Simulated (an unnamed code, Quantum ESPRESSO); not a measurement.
# WN2 (P-6m2): Raman and infrared activity

Which lines does WN2 (P-6m2) show in Raman and infrared spectra?

Program: Quantum ESPRESSO 8.0 development, patched. Level of theory: DFT LDA, scalar-relativistic, plane waves, PseudoDojo norm-conserving pseudopotentials. Results are calculated unless marked as measured.

### 1. The structure

It takes space group P-6m2 (No. 187, hexagonal). The conventional cell has a = 2.916 Å, b = 2.916 Å, c = 3.901 Å, α = 90.00°, β = 90.00°, γ = 120.00°. W has 6 N at 2.09 Å nearest. Nearest to N lie 1 N at 1.42 Å and 3 W at 2.09 Å. Farther neighbours and most contacts between anions are not listed.

### 2. A probe with smearing

A cheap run with smearing and empty bands tells whether the crystal has a gap, which decides between fixed occupations and smearing later on.

File probe.in:

```
 &control
    calculation='scf',
    prefix='x',
    outdir='./tmp',
    pseudo_dir='./pseudo',
    tprnfor=.true.,
    tstress=.true.,
    verbosity='high',
 /
 &system
    ibrav=0,
    nat=3,
    ntyp=2,
    ecutwfc=72.0,
    occupations='smearing',
    smearing='gaussian',
    degauss=0.01,
 /
 &electrons
    conv_thr=1.0d-07,
    mixing_beta=0.7,
    electron_maxstep=100,
 /
ATOMIC_SPECIES
 W     183.8400  W.upf
 N      14.0070  N.upf
CELL_PARAMETERS angstrom
     2.916411720    0.000000000    0.000000000
    -1.458205860    2.525686640    0.000000000
     0.000000000    0.000000000    3.901108730
ATOMIC_POSITIONS crystal
 W      0.666666670   0.333333330   0.500000000
 N      0.000000000   0.000000000   0.818249040
 N      0.000000000   0.000000000   0.181750960
K_POINTS automatic
 9 9 6 0 0 0
```

Launch:

```
$ OMP_NUM_THREADS=1 mpirun -n 8 pw.x -nk 8 -in probe.in > probe.out
```

Log:

```text
[banners, grids, parts of the stress and lines that vanish by symmetry left out]
Program PWSCF v.8.0dev
     Message from routine setup:
     using ibrav=0 with symmetry is DISCOURAGED, use correct ibrav instead
[...]
kinetic-energy cutoff     =      72.0000  Ry
     charge density cutoff     =     288.0000  Ry
     scf convergence threshold =      1.0E-07
[...]
Exchange-correlation= SLA-PW-NOGX-NOGC
                           (   1   4   0   0   0   0   0)
[...]
12 Sym. Ops. (no inversion) found
[...]
(     0          1          0      )
                  (     0          0          1      )
[...]
(  0.0000000  1.0000000  0.0000000 )
                  (  0.0000000  0.0000000  1.0000000 )
[...]
(     1          1          0      )
                  (     0          0         -1      )
[...]
(    -1          0          0      )
                  (     0          0          1      )
[...]
( -0.8660254 -0.5000000  0.0000000 )
                  (  0.0000000  0.0000000  1.0000000 )
[...]
number of k points=    48  Gaussian smearing, width (Ry)=  0.0100
[...]
End of self-consistent calculation
[...]
the Fermi energy is    17.8755 ev
!    total energy              =    -193.42048735 Ry
[...]
convergence has been achieved in   8 iterations
[...]
atom    1 type  1   force =     0.00000000    0.00000000    0.00000000
     atom    2 type  2   force =     0.00000000   -0.00000000   -0.00539230
     atom    3 type  2   force =     0.00000000   -0.00000000    0.00539230
[...]
Total force =     0.007626     Total SCF correction =     0.000048
[...]
total   stress  (Ry/bohr**3)                   (kbar)     P=     -138.89
[...]
XML data file, charge density, pseudopotentials, collected wavefunctions

   JOB DONE.
```

Wall time 3.5 s (8 MPI ranks of Arm Neoverse V1, shared host).

Numbers from this step:

| Item | Value |
| --- | --- |
| volume per atom | 9.578 Å³ |
| pressure | -13.89 GPa |
| gap on the k-mesh | 1.260 eV |

A gap of 1.3 eV opens on this mesh, so the crystal is taken as an insulator; the start stands at -14 GPa.

### 3. Relaxing the cell and atoms

The harmonic expansion starts where the forces on the atoms vanish, and stress shifts the frequencies, so cell and atoms are relaxed with tight thresholds.

File relax.in:

```
 &control
    calculation='vc-relax',
    prefix='x',
    outdir='./tmp',
    pseudo_dir='./pseudo',
    tprnfor=.true.,
    tstress=.true.,
    forc_conv_thr=2.0d-05,
    etot_conv_thr=1.0d-07,
    nstep=40,
 /
 &system
    ibrav=0,
    nat=3,
    ntyp=2,
    ecutwfc=72.0,
    occupations='fixed',
    nbnd=14,
 /
 &electrons
    conv_thr=1.0d-11,
    mixing_beta=0.7,
    electron_maxstep=100,
 /
 &ions
 /
 &cell
    press_conv_thr=0.2,
 /
ATOMIC_SPECIES
 W     183.8400  W.upf
 N      14.0070  N.upf
CELL_PARAMETERS angstrom
     2.916411720    0.000000000    0.000000000
    -1.458205860    2.525686640    0.000000000
     0.000000000    0.000000000    3.901108730
ATOMIC_POSITIONS crystal
 W      0.666666670   0.333333330   0.500000000
 N      0.000000000   0.000000000   0.818249040
 N      0.000000000   0.000000000   0.181750960
K_POINTS automatic
 9 9 6 0 0 0
```

Launch:

```
$ OMP_NUM_THREADS=1 mpirun -n 8 pw.x -nk 8 -in relax.in > relax.out
```

Log:

```text
[banners, grids, parts of the stress and lines that vanish by symmetry left out]
[banner, memory and clock lines left out]
Program PWSCF v.8.0dev

[...]
kinetic-energy cutoff     =      72.0000  Ry
     charge density cutoff     =     288.0000  Ry
     scf convergence threshold =      1.0E-11
[...]
energy convergence thresh.=      1.0E-07
     force convergence thresh. =      2.0E-05
     press convergence thresh. =      2.0E-01
     Exchange-correlation= SLA-PW-NOGX-NOGC
                           (   1   4   0   0   0   0   0)
[...]
12 Sym. Ops. (no inversion) found
[...]
number of k points=    48
[...]
c_bands: 1 eigenvalues not converged on the other pools
[...]
c_bands: 1 eigenvalues not converged on the other pools
[...]
End of self-consistent calculation
[...]
highest occupied, lowest unoccupied level (ev):    17.2953   18.5557
!    total energy              =    -193.42048741 Ry
[...]
convergence has been achieved in  13 iterations
[...]
atom    1 type  1   force =     0.00000000    0.00000000    0.00000000
     atom    2 type  2   force =     0.00000000   -0.00000000   -0.00540055
     atom    3 type  2   force =     0.00000000   -0.00000000    0.00540055
     Total force =     0.007638     Total SCF correction =     0.000001
[...]
total   stress  (Ry/bohr**3)                   (kbar)     P=     -138.91
[...]
number of bfgs steps    =   0
[...]
CELL_PARAMETERS (angstrom)
[...]
ATOMIC_POSITIONS (crystal)
W                0.6666666700        0.3333333300        0.5000000000
N               -0.0000000000       -0.0000000000        0.8175164664
N                0.0000000000       -0.0000000000        0.1824835336
[...]
New effective cutoffs (rho, wfc):  302.11   75.58
[...]
End of self-consistent calculation
[...]
highest occupied, lowest unoccupied level (ev):    18.9219   20.2626
!    total energy              =    -193.42021143 Ry
[...]
convergence has been achieved in  10 iterations
[...]
atom    1 type  1   force =    -0.00000000   -0.00000000   -0.00000000
     atom    2 type  2   force =    -0.00000000   -0.00000000    0.01322993
     atom    3 type  2   force =     0.00000000    0.00000000   -0.01322993
     Total force =     0.018710     Total SCF correction =     0.000002
[...]
total   stress  (Ry/bohr**3)                   (kbar)     P=      162.45
[...]
number of bfgs steps    =   1
[...]
CELL_PARAMETERS (angstrom)
[...]
ATOMIC_POSITIONS (crystal)
W                0.6666666700        0.3333333300        0.5000000000
[...]
New effective cutoffs (rho, wfc):  294.76   73.72
[...]
End of self-consistent calculation
[...]
highest occupied, lowest unoccupied level (ev):    18.0751   19.3754
!    total energy              =    -193.42380466 Ry
[...]
convergence has been achieved in   8 iterations
[...]
atom    1 type  1   force =     0.00000000    0.00000000    0.00000000
     atom    2 type  2   force =     0.00000000   -0.00000000    0.00297236
     atom    3 type  2   force =    -0.00000000    0.00000000   -0.00297236
     Total force =     0.004204     Total SCF correction =     0.000005
[...]
total   stress  (Ry/bohr**3)                   (kbar)     P=       -3.64
[...]
number of bfgs steps    =   1
[...]
End of self-consistent calculation
[...]
highest occupied, lowest unoccupied level (ev):    18.1552   19.4779
!    total energy              =    -193.42393757 Ry
[...]
convergence has been achieved in   8 iterations
[...]
atom    1 type  1   force =     0.00000000    0.00000000    0.00000000
     atom    2 type  2   force =    -0.00000000    0.00000000   -0.00149158
     atom    3 type  2   force =     0.00000000    0.00000000    0.00149158
     Total force =     0.002109     Total SCF correction =     0.000002
[...]
total   stress  (Ry/bohr**3)                   (kbar)     P=        0.52
[...]
number of bfgs steps    =   3
[...]
CELL_PARAMETERS (angstrom)
[...]
ATOMIC_POSITIONS (crystal)
[...]
New effective cutoffs (rho, wfc):  296.04   74.13
[...]
End of self-consistent calculation
[...]
highest occupied, lowest unoccupied level (ev):    18.1462   19.4803
!    total energy              =    -193.42393933 Ry
[...]
convergence has been achieved in   7 iterations
[...]
atom    1 type  1   force =    -0.00000000   -0.00000000   -0.00000000
     atom    2 type  2   force =    -0.00000000   -0.00000000    0.00001213
     atom    3 type  2   force =    -0.00000000   -0.00000000   -0.00001213
     Total force =     0.000017     Total SCF correction =     0.000001
[...]
total   stress  (Ry/bohr**3)                   (kbar)     P=       -0.04
[...]
number of bfgs steps    =   4
[...]
small trust_radius: resetting bfgs history
[...]
CELL_PARAMETERS (angstrom)
[...]
ATOMIC_POSITIONS (crystal)
[...]
New effective cutoffs (rho, wfc):  296.04   74.13
[...]
End of self-consistent calculation
[...]
highest occupied, lowest unoccupied level (ev):    18.1466   19.4806
!    total energy              =    -193.42393933 Ry
[...]
convergence has been achieved in   5 iterations
[...]
atom    1 type  1   force =     0.00000000    0.00000000    0.00000000
     atom    2 type  2   force =    -0.00000000    0.00000000   -0.00000578
     atom    3 type  2   force =     0.00000000   -0.00000000    0.00000578
     Total force =     0.000008     Total SCF correction =     0.000000
[...]
total   stress  (Ry/bohr**3)                   (kbar)     P=        0.04
[...]
bfgs converged in   7 scf cycles and   5 bfgs steps
[...]
End of BFGS Geometry Optimization
     Final enthalpy           =    -193.4239393271 Ry
     File ./tmp/x.bfgs deleted, as requested
[...]
CELL_PARAMETERS (angstrom)
[...]
ATOMIC_POSITIONS (crystal)
[...]
N               -0.0000000000       -0.0000000000        0.8186913150
N                0.0000000000        0.0000000000        0.1813086850
[...]
Final scf calculation at the relaxed structure.
[...]
kinetic-energy cutoff     =      72.0000  Ry
     charge density cutoff     =     288.0000  Ry
     scf convergence threshold =      1.0E-13
[...]
press convergence thresh. =      2.0E-01
     Exchange-correlation= SLA-PW-NOGX-NOGC
                           (   1   4   0   0   0   0   0)
[...]
12 Sym. Ops. (no inversion) found
[...]
number of k points=    48
[...]
c_bands: 1 eigenvalues not converged on the other pools
[...]
c_bands: 1 eigenvalues not converged on the other pools
[...]
End of self-consistent calculation
[...]
highest occupied, lowest unoccupied level (ev):    18.1468   19.4812
!    total energy              =    -193.42354938 Ry
[...]
convergence has been achieved in  14 iterations
[...]
atom    1 type  1   force =     0.00000000    0.00000000    0.00000000
     atom    2 type  2   force =     0.00000000   -0.00000000    0.00012136
     atom    3 type  2   force =    -0.00000000    0.00000000   -0.00012136
     Total force =     0.000172     Total SCF correction =     0.000000
[...]
total   stress  (Ry/bohr**3)                   (kbar)     P=       -2.38
[...]
XML data file, charge density, pseudopotentials, collected wavefunctions
```

Elapsed: 24 s, on 8 MPI ranks; 3.2 min of CPU time.

Relaxation path:

| step | energy less that of the first step (eV) | largest force (eV/Å) | pressure (GPa) | volume (Å³) |
| --- | --- | --- | --- | --- |
| 1 | 0.0000 | 0.1389 | -13.89 | 28.74 |
| 2 | 0.0038 | 0.3402 | 16.24 | 26.75 |
| 3 | -0.0451 | 0.0764 | -0.36 | 27.75 |
| 4 | -0.0468 | 0.0994 | 0.01 | 27.68 |
| 5 | -0.0469 | 0.0384 | 0.05 | 27.67 |
| 6 | -0.0470 | 0.0003 | 0.00 | 27.68 |
| 7 | -0.0470 | 0.0001 | 0.00 | 27.68 |
| 8 | -0.0417 | 0.0031 | -0.24 | 27.68 |

| conventional cell, symmetrised | before | after | change |
| --- | --- | --- | --- |
| a (Å) | 2.916 | 2.874 | -1.5 % |
| b (Å) | 2.916 | 2.874 | -1.5 % |
| c (Å) | 3.901 | 3.869 | -0.8 % |
| volume (Å³/atom) | 9.58 | 9.23 | -3.7 % |

The relaxed structure:

```
W N
1.0
     2.87408    0.00000    0.00000
    -1.43704    2.48903    0.00000
     0.00000    0.00000    3.86895
W N
1 2
Cartesian
  1.4370 0.8297 1.9345
  0.0000 0.0000 3.1675
  0.0000 0.0000 0.7015
```

The last row of the table of steps is pw.x's closing run on a basis chosen anew for the final cell, so its energy can jump.

Read from the output:

| Quantity | Value |
| --- | --- |
| volume per atom | 9.226 Å³ |
| pressure | -0.2383 GPa |
| gap on the k-mesh | 1.334 eV |

The volume changes by -3.7 % from the cell with which this run began.

### 4. Ground state

Perturbation theory inherits every error of the wavefunctions, so the threshold is set near the limit of the arithmetic. With a gap, occupations are fixed, which also allows the response to an electric field.

File scf.in:

```
 &control
    calculation='scf',
    prefix='x',
    outdir='./tmp',
    pseudo_dir='./pseudo',
    tprnfor=.true.,
    tstress=.true.,
 /
 &system
    ibrav=0,
    nat=3,
    ntyp=2,
    ecutwfc=72.0,
    occupations='fixed',
    nbnd=14,
 /
 &electrons
    conv_thr=1.0d-12,
    mixing_beta=0.7,
    electron_maxstep=100,
 /
ATOMIC_SPECIES
 W     183.8400  W.upf
 N      14.0070  N.upf
CELL_PARAMETERS angstrom
     2.874084811    0.000000000    0.000000000
    -1.437042405    2.489030459    0.000000000
     0.000000000    0.000000000    3.868954033
ATOMIC_POSITIONS crystal
 W      0.666666667   0.333333333   0.500000000
 N      0.000000000   0.000000000   0.818691315
 N      0.000000000   0.000000000   0.181308685
K_POINTS automatic
 9 9 6 0 0 0
```

Launch:

```
$ OMP_NUM_THREADS=1 mpirun -n 8 pw.x -nk 8 -in scf.in > scf.out
```

Log:

```text
[banners, grids, parts of the stress and lines that vanish by symmetry left out]
[banner, memory and clock lines left out]
Program PWSCF v.8.0dev

[...]
kinetic-energy cutoff     =      72.0000  Ry
     charge density cutoff     =     288.0000  Ry
     scf convergence threshold =      1.0E-12
[...]
Exchange-correlation= SLA-PW-NOGX-NOGC
                           (   1   4   0   0   0   0   0)
[...]
12 Sym. Ops. (no inversion) found
[...]
number of k points=    48
[...]
c_bands: 2 eigenvalues not converged on the other pools
[...]
c_bands: 1 eigenvalues not converged on the other pools
[...]
End of self-consistent calculation
[...]
highest occupied, lowest unoccupied level (ev):    18.1468   19.4812
!    total energy              =    -193.42354939 Ry
[...]
convergence has been achieved in  14 iterations
[...]
atom    1 type  1   force =     0.00000000    0.00000000    0.00000000
     atom    2 type  2   force =     0.00000000    0.00000000    0.00012143
     atom    3 type  2   force =    -0.00000000    0.00000000   -0.00012143
     Total force =     0.000172     Total SCF correction =     0.000000
[...]
total   stress  (Ry/bohr**3)                   (kbar)     P=       -2.38
[...]
XML data file, charge density, pseudopotentials, collected wavefunctions
```

Run time: 5 s. Hardware: 8 MPI ranks.

The cell stands at -0.24 GPa, close enough for stiff modes, while soft ones can move.

[end of part 1 of 3]

[Host names and launcher messages were left out of these logs when they were recorded.]

[Logs are printed without paths, hosts, clocks, repeated set-up lines and the standing remarks that a program may print on its own settings, such as how far it seeks lower states.]

[Hosts, paths, dates, database ids (printed as entryN), source tags and the programs' standing remarks are cut or masked in the printed files.]
